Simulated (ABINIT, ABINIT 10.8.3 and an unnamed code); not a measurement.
# Excitons of K2Se (Fm-3m): kernels and approximations

Wanted: excitons and ε₂ of K2Se (Fm-3m), with cost.

Calculated with ABINIT 10.8.3 and the unnamed code; LDA and many-body steps on it, plane waves.

Most raw output is cut from this account.

**1. Set-up**

It takes space group Fm-3m (No. 225, cubic). The conventional cell has a = 7.676 Å, b = 7.676 Å, c = 7.676 Å, α = 90.00°, β = 90.00°, γ = 90.00°. Nearest to K lie 4 Se at 3.32 Å. Nearest to Se lie 8 K at 3.32 Å. Farther neighbours and most contacts between anions are not listed.

The cell and positions come from the Crystallography Open Database and are kept as given unless a step says otherwise.

**2. Empty states on the mesh, 2×2×2 mesh, 82 bands**

This step: ABINIT 10.8.3; DFT, LDA, plane waves, norm-conserving pseudopotentials.

The sums over transitions need many empty states on a uniform mesh; this step solves for them.

The input, run.abi:

```
acell 3*1.0 Angstrom
rprim 
  -0.000000000000 3.838000000000 3.838000000000
  3.838000000000 -0.000000000000 3.838000000000
  3.838000000000 3.838000000000 -0.000000000000
ntypat 2
znucl 19 34
natom 3
typat 1 1 2
xred 
  0.250000000000 0.250000000000 0.250000000000
  0.750000000000 0.750000000000 0.750000000000
  0.000000000000 0.000000000000 0.000000000000
pp_dirpath "pseudos"
pseudos "K.upf, Se.upf"
ecut 48
ngkpt 2 2 2
nshiftk 1
shiftk 0 0 0
kptopt 1
chksymbreak 0
iscf -2
irdden 1
istwfk *1
nband 82
nbdbuf 6
tolwfr 1e-09
nstep 60
prtvol 0
indata_prefix "in"
outdata_prefix "out"
tmpdata_prefix "tmp"
```

On the command line:

```bash
> OMP_NUM_THREADS=1 mpirun -n 3 abinit run.abi > log
```

The job ended (3 MPI ranks of Intel Xeon Platinum 8488C (Sapphire Rapids), shared host).

Numbers from this step:

```
gap                                                           : 1.896 eV
k of the valence top                                          : 0.5, 0.5, 0
k of the conduction bottom                                    : 0, 0, 0
least direct gap                                              : 2.037 eV
k points computed                                             : 3
lowest point of the top converged band, above the valence top : 30.59 eV
```

On this mesh the gap is 1.896 eV.

The density comes from a self-consistent run that is not shown.

**3. Screening, 2×2×2 mesh, 76 bands, screening to 98 eV**

The RPA dielectric matrix is built and inverted for each q.

This step: RPA screening on LDA, plane waves, norm-conserving pseudopotentials.

Changes to run.abi since step 2:

```diff
@@ -21,10 +21,11 @@
 chksymbreak 0
-iscf -2
-irdden 1
 istwfk *1
-nband 82
-nbdbuf 6
-tolwfr 1e-09
-nstep 60
-prtvol 0
+occopt 1
+irdwfk 1
+optdriver 3
+nband 76
+ecuteps 3.6
+inclvkb 2
+awtr 1
+symchi 1
 indata_prefix "in"
```

On the command line:

```bash
> OMP_NUM_THREADS=1 mpirun -n 4 abinit run.abi > log
```

Numbers from this step:

```yaml
eps_infinity_with_local_fields_on_this_mesh_along_the_program_s_q_direction: 4.527
the_same_without_local_fields: 5.558
plasma_frequency: 22.63 eV
plane_waves_in_the_screening_matrix: 259
```

Local fields lower ε∞ by 19 %. On a Γ-centred mesh this coarse the value itself is usually too large, while a short band sum pulls it down.

**4. Self-energy, 2×2×2 mesh, 76 bands, screening to 98 eV**

The self-energy is evaluated for the states that the input lists, and the levels follow from it, in one-shot runs by the linearised quasiparticle equation.

This step: G0W0 on LDA, plane waves, norm-conserving pseudopotentials.

Changes to run.abi since step 3:

```diff
@@ -24,8 +24,17 @@
 irdwfk 1
-optdriver 3
+optdriver 4
 nband 76
+gwcalctyp 0
+ecutsigx 48
+symsigma 1
+nkptgw 2
+kptgw 
+  0.5000000000 0.5000000000 0.0000000000
+  0.0000000000 0.0000000000 0.0000000000
+bdgw 
+  20 23
+  19 24
 ecuteps 3.6
-inclvkb 2
-awtr 1
-symchi 1
+irdscr 1
+ppmodel 1
 indata_prefix "in"
```

Numbers from this step:

* G0W0 gap on the points computed: 3.057 eV
* starting gap on the mesh: 1.896 eV
* k of the valence top: 0.5, 0.5, 0
* k of the conduction bottom: 0, 0, 0
* least direct G0W0 gap on the computed points: 3.172 eV

The gap on the mesh goes from 1.90 eV to 3.06 eV, a correction of +1.16 eV.

The gap opens by 1.161 eV; the next steps shift the empty bands rigidly by 1.161 eV.

**5. Excitons**

Optical absorption needs the electron-hole interaction, solved here in a basis of vertical transitions on the mesh.

This step: Bethe-Salpeter equation on LDA with a scissors shift, plane waves, norm-conserving pseudopotentials.

Changes to run.abi since step 4:

```diff
@@ -24,17 +24,17 @@
 irdwfk 1
-optdriver 4
-nband 76
-gwcalctyp 0
-ecutsigx 48
-symsigma 1
-nkptgw 2
-kptgw 
-  0.5000000000 0.5000000000 0.0000000000
-  0.0000000000 0.0000000000 0.0000000000
-bdgw 
-  20 23
-  19 24
+optdriver 99
+bs_calctype 1
+mbpt_sciss 1.161 eV
+bs_loband 19
+nband 25
+bs_exchange_term 1
+bs_coulomb_term 11
+bs_coupling 0
+bs_algorithm 1
+bs_freq_mesh 0 9 0.05 eV
+zcut 0.15 eV
 ecuteps 3.6
+ecutwfn 24
+inclvkb 2
 irdscr 1
-ppmodel 1
 indata_prefix "in"
```

This step gave:

```yaml
direct_gap_of_the_transition_levels: 3.198 eV
transitions_in_the_window: 96
first_strong_exciton_over_a_fiftieth_of_the_strongest_listed: 2.408 eV
lowest_state: 2.408 eV
binding_of_the_lowest_state_below_the_direct_gap: 0.7909 eV
coulomb_term_of_one_mesh_cell: 0.9340 eV
```

The binding is 0.85 times the screened Coulomb term of one mesh cell (0.93 eV), so it is not shown settled.

The lowest state lies at 2.408 eV, 0.791 eV under the direct gap.

Lines within 3 meV are set at the lowest of them, and the highest group, which the list may cut short, is left out. Lines of the exciton spectrum (strongest = 100):

```
position (eV)  lines merged  oscillator strength, relative
        2.408             3                            100
        3.504             1                            0.0
        3.574             2                            2.9
        3.620             2                            5.8
        3.656             1                            3.9
        4.419             2                            2.7
        4.451             1                            1.3
        4.650             1                             21
        4.663             1                            0.3
```

The ε₂ has structure finer than the step of the table below, so its rows give means over 0.2 eV, whole bins alone (the curve runs from 0 to 9 eV). Peaks (eV: height): BSE 2.40: 15.0, 4.65: 10.4, 5.60: 6.68; no electron-hole interaction 3.20: 12.0, 4.35: 2.80, 5.45: 11.6, 5.90: 7.00, 6.55: 5.25; Kohn-Sham, no shift 2.05: 11.9, 3.20: 2.77, 4.30: 11.7, 4.75: 6.94, 5.40: 5.21.

Mean over the three Cartesian directions of q; broadening 0.15 eV; transition window only. Limits: finite bands, cutoff and mesh; no spin-orbit coupling; coarse k mesh; exciton not shown settled in the k mesh. The ε₂ by photon energy; means over each step:

```
photon energy (eV)     BSE  no electron-hole interaction  Kohn-Sham, no shift
               0.2  0.0234                       0.00950               0.0317
               0.4  0.0485                        0.0193               0.0667
               0.6  0.0776                        0.0299                0.109
               0.8   0.113                        0.0418                0.166
               1.0   0.161                        0.0556                0.251
               1.2   0.230                        0.0722                0.393
               1.4   0.338                        0.0931                0.672
               1.6   0.526                         0.121                 1.36
               1.8   0.912                         0.158                 3.77
               2.0    1.92                         0.214                 10.1
               2.2    5.63                         0.303                 5.99
               2.4    13.2                         0.459                 2.02
               2.6    6.33                         0.781                 1.09
               2.8    2.18                          1.63                0.939
               3.0    1.15                          4.81                 1.49
               3.2   0.900                          10.5                 2.50
               3.4    1.20                          4.76                 1.50
               3.6    2.11                          1.74                 1.34
               3.8    1.43                          1.03                 2.42
               4.0    1.07                         0.984                 5.04
               4.2    1.54                          1.75                 8.71
               4.4    3.45                          2.41                 8.91
               4.6    8.47                          1.38                 5.79
               4.8    7.16                          1.44                 5.96
               5.0    4.31                          2.88                 3.45
               5.2    4.74                          5.49                 3.39
               5.4    3.97                          9.71                 4.73
               5.6    6.01                          7.79                 2.24
               5.8    3.23                          6.03                 1.11
               6.0    1.57                          5.43                 1.23
               6.2   0.956                          3.21                0.874
               6.4    1.08                          3.75                0.401
               6.6    1.45                          4.46                0.249
               6.8   0.709                          1.86                0.179
               7.0   0.333                          1.08                0.139
               7.2   0.210                          1.26                0.112
               7.4   0.154                         0.742               0.0933
               7.6   0.121                         0.362               0.0790
               7.8  0.0977                         0.234               0.0679
               8.0  0.0811                         0.173               0.0590
               8.2  0.0689                         0.136               0.0518
               8.4  0.0596                         0.111               0.0458
               8.6  0.0523                        0.0925               0.0409
               8.8  0.0459                        0.0788               0.0367
```

**6. Triplet (no exchange term)**

Changes to run.abi since step 5:

```diff
@@ -28,4 +28,4 @@
 bs_loband 19
-nband 25
-bs_exchange_term 1
+nband 23
+bs_exchange_term 0
 bs_coulomb_term 11
@@ -33,3 +33,3 @@
 bs_algorithm 1
-bs_freq_mesh 0 9 0.05 eV
+bs_freq_mesh 0 7 0.05 eV
 zcut 0.15 eV
```

The lowest triplet lies at 2.328 eV; without spin-orbit coupling triplets are dark, so no spectrum is read.

**7. Beyond Tamm-Dancoff**

Changes to run.abi since step 6:

```diff
@@ -29,5 +29,5 @@
 nband 23
-bs_exchange_term 0
+bs_exchange_term 1
 bs_coulomb_term 11
-bs_coupling 0
+bs_coupling 1
 bs_algorithm 1
```

Numbers from this step:

- direct gap of the transition levels: 3.198 eV
- transitions in the window: 48
- lowest state: 2.41 eV
- binding of the lowest state below the direct gap: 0.7885 eV
- Coulomb term of one mesh cell: 0.9340 eV

The binding is 0.84 times the screened Coulomb term of one mesh cell (0.93 eV), so it is not shown settled.

The lowest state lies at 2.410 eV, 0.788 eV under the direct gap.

**8. Dielectric constant by perturbation theory**

This step: unnamed code; DFT, LDA, linear response to an electric field, plane waves, PAW.

The response to a uniform field gives ε∞, a yardstick for the screening that GW builds on its mesh.

The input, input.yaml:

```yaml
crystal:
  lattice:
    - [0.0, 3.838, 3.838]
    - [3.838, 0.0, 3.838]
    - [3.838, 3.838, 0.0]
  atoms:
    - { symbol: K, position: [0.25, 0.25, 0.25] }
    - { symbol: K, position: [0.75, 0.75, 0.75] }
    - { symbol: Se, position: [0.0, 0.0, 0.0] }
kpoints:
  mp_grid: { grid: [6, 6, 6] }
hamiltonian:
  xc: lda
scf:
  occupations: { method: fixed }
dielectric: {}
```

On the command line:

```bash
> dft run input.yaml --threads 4 --pin off --max-ram 7372MiB --backend cpu --events-out ev --progress --plain --runs-dir out
```

Wall time 12 s (4 threads); peak memory 0.76 GiB; 42 s of CPU time.

The field response gives a mean ε∞ of 3.42, which the model screening below takes as its input.

**9. Model screening**

This step: ABINIT 10.8.3; Bethe-Salpeter equation on LDA with a scissors shift, plane waves, norm-conserving pseudopotentials.

Changes to run.abi since step 7:

```diff
@@ -28,8 +28,8 @@
 bs_loband 19
-nband 23
+nband 25
 bs_exchange_term 1
-bs_coulomb_term 11
-bs_coupling 1
-bs_algorithm 1
-bs_freq_mesh 0 7 0.05 eV
+bs_coulomb_term 21
+bs_coupling 0
+bs_algorithm 2
+bs_freq_mesh 0 9 0.05 eV
 zcut 0.15 eV
@@ -38,3 +38,6 @@
 inclvkb 2
-irdscr 1
+mdf_epsinf 3.42
+irdden 1
+bs_haydock_niter 300
+bs_haydock_tol -0.02 0
 indata_prefix "in"
```

On the command line:

```bash
> OMP_NUM_THREADS=1 mpirun -n 4 abinit run.abi > log
```

Numbers from this step:

```
direct gap of the transition levels : 3.198 eV
transitions in the window           : 96
Coulomb term of one mesh cell       : 1.236 eV
```

**10. Empty states on the mesh, 4×4×4 mesh, 36 bands**

This step: DFT, LDA, plane waves, norm-conserving pseudopotentials.

The input, run.abi:

```
acell 3*1.0 Angstrom
rprim 
  -0.000000000000 3.838000000000 3.838000000000
  3.838000000000 -0.000000000000 3.838000000000
  3.838000000000 3.838000000000 -0.000000000000
ntypat 2
znucl 19 34
natom 3
typat 1 1 2
xred 
  0.250000000000 0.250000000000 0.250000000000
  0.750000000000 0.750000000000 0.750000000000
  0.000000000000 0.000000000000 0.000000000000
pp_dirpath "pseudos"
pseudos "K.upf, Se.upf"
ecut 48
ngkpt 4 4 4
nshiftk 1
shiftk 0.11 0.21 0.31
kptopt 3
chksymbreak 0
iscf -2
irdden 1
istwfk *1
nband 36
nbdbuf 4
tolwfr 1e-09
nstep 60
prtvol 0
indata_prefix "in"
outdata_prefix "out"
tmpdata_prefix "tmp"
```

Numbers from this step:

| Item | Value |
| --- | --- |
| gap | 2.005 eV |
| k of the valence top | -0.4725, -0.4475, 0.0775 |
| k of the conduction bottom | 0.0275, 0.0525, 0.0775 |
| least direct gap | 2.141 eV |
| k points computed | 64 |
| lowest point of the top converged band, above the valence top | 8.875 eV |

On this mesh the gap is 2.005 eV.

**11. Denser, shifted k mesh (4×4×4)**

This step: Bethe-Salpeter equation on LDA with a scissors shift, plane waves, norm-conserving pseudopotentials.

Changes to run.abi since step 10:

```diff
@@ -21,10 +21,23 @@
 chksymbreak 0
-iscf -2
+istwfk *1
+occopt 1
+irdwfk 1
+optdriver 99
+bs_calctype 1
+mbpt_sciss 1.161 eV
+bs_loband 19
+nband 27
+bs_exchange_term 1
+bs_coulomb_term 21
+bs_coupling 0
+bs_algorithm 2
+bs_freq_mesh 0 9 0.05 eV
+zcut 0.15 eV
+ecuteps 3
+ecutwfn 24
+inclvkb 2
+mdf_epsinf 3.42
 irdden 1
-istwfk *1
-nband 36
-nbdbuf 4
-tolwfr 1e-09
-nstep 60
-prtvol 0
+bs_haydock_niter 300
+bs_haydock_tol -0.02 0
 indata_prefix "in"
```

This step gave:

* direct gap of the transition levels: 3.302 eV
* transitions in the window: 1152
* Coulomb term of one mesh cell: 0.6182 eV

The ε₂ has structure finer than the step of the table below, so its rows give means over 0.25 eV, whole bins alone (the curve runs from 0 to 9 eV). Peaks (eV: height): BSE 2.700: 2.83, 3.350: 3.76, 5.300: 5.27; no electron-hole interaction 3.300: 1.31, 5.100: 3.85, 6.050: 5.11; Kohn-Sham, no shift 2.150: 1.32, 3.950: 3.85, 4.900: 5.10.

Mean over the three Cartesian directions of q; broadening 0.15 eV; transition window only. Limits: finite bands, cutoff and mesh; no spin-orbit coupling; exciton not shown settled in the k mesh. ε₂ against photon energy; means over each step:

```
photon energy (eV)     BSE  no electron-hole interaction  Kohn-Sham, no shift
              0.25  0.0100                       0.00482               0.0116
              0.50  0.0207                       0.00983               0.0242
              0.75  0.0329                        0.0152               0.0390
              1.00  0.0476                        0.0211               0.0582
              1.25  0.0670                        0.0280               0.0861
              1.50  0.0945                        0.0362                0.135
              1.75   0.138                        0.0465                0.258
              2.00   0.221                        0.0603                0.763
              2.25   0.436                        0.0799                 1.04
              2.50    1.36                         0.112                0.705
              2.75    2.35                         0.175                 1.42
              3.00    1.50                         0.368                 2.23
              3.25    3.07                          1.05                 2.91
              3.50    3.47                         0.839                 3.08
              3.75    3.16                         0.854                 3.38
              4.00    2.65                          1.75                 3.77
              4.25    2.85                          2.51                 3.17
              4.50    2.47                          3.06                 2.48
              4.75    2.45                          3.07                 4.02
              5.00    3.07                          3.63                 4.89
              5.25    4.82                          3.66                 4.58
              5.50    4.58                          2.84                 4.58
              5.75    3.86                          2.69                 3.75
              6.00    3.06                          4.71                 3.25
              6.25    2.61                          4.69                 2.26
              6.50    2.43                          4.67                 1.58
              6.75    1.87                          4.32                 1.64
              7.00    1.43                          3.53                 1.68
              7.25    1.60                          3.00                 1.41
              7.50    1.67                          1.90                0.692
              7.75    1.51                          1.56                0.327
              8.00   0.932                          1.68                0.178
              8.25   0.426                          1.62                0.118
              8.50   0.215                          1.19               0.0880
              8.75   0.127                         0.507               0.0696
```

[end of part 1 of 2]

[Paths, hosts, dates, memory and timing lines, banners, echoed tables and standing remarks are left out of the program output.]

[Logs are printed without paths, hosts, clocks, repeated set-up lines and the standing remarks that a program may print on its own settings, such as how far it seeks lower states.]

[Runs of the session that timed out or met a known fault of the program may be left out.]

[Hosts, paths, dates, database ids (printed as entryN), source tags and the programs' standing remarks are cut or masked in the printed files.]

[G0W0 gaps are taken among the corrected bands and points alone; a level outside them can change the order at an edge.]

[Where the unnamed code stands beside ABINIT at settings called matched, ABINIT's density can come from a denser mesh and the files from another edition; pairs whose starting gaps differed by over 0.03 eV were left out, so agreement reads better than it is.]
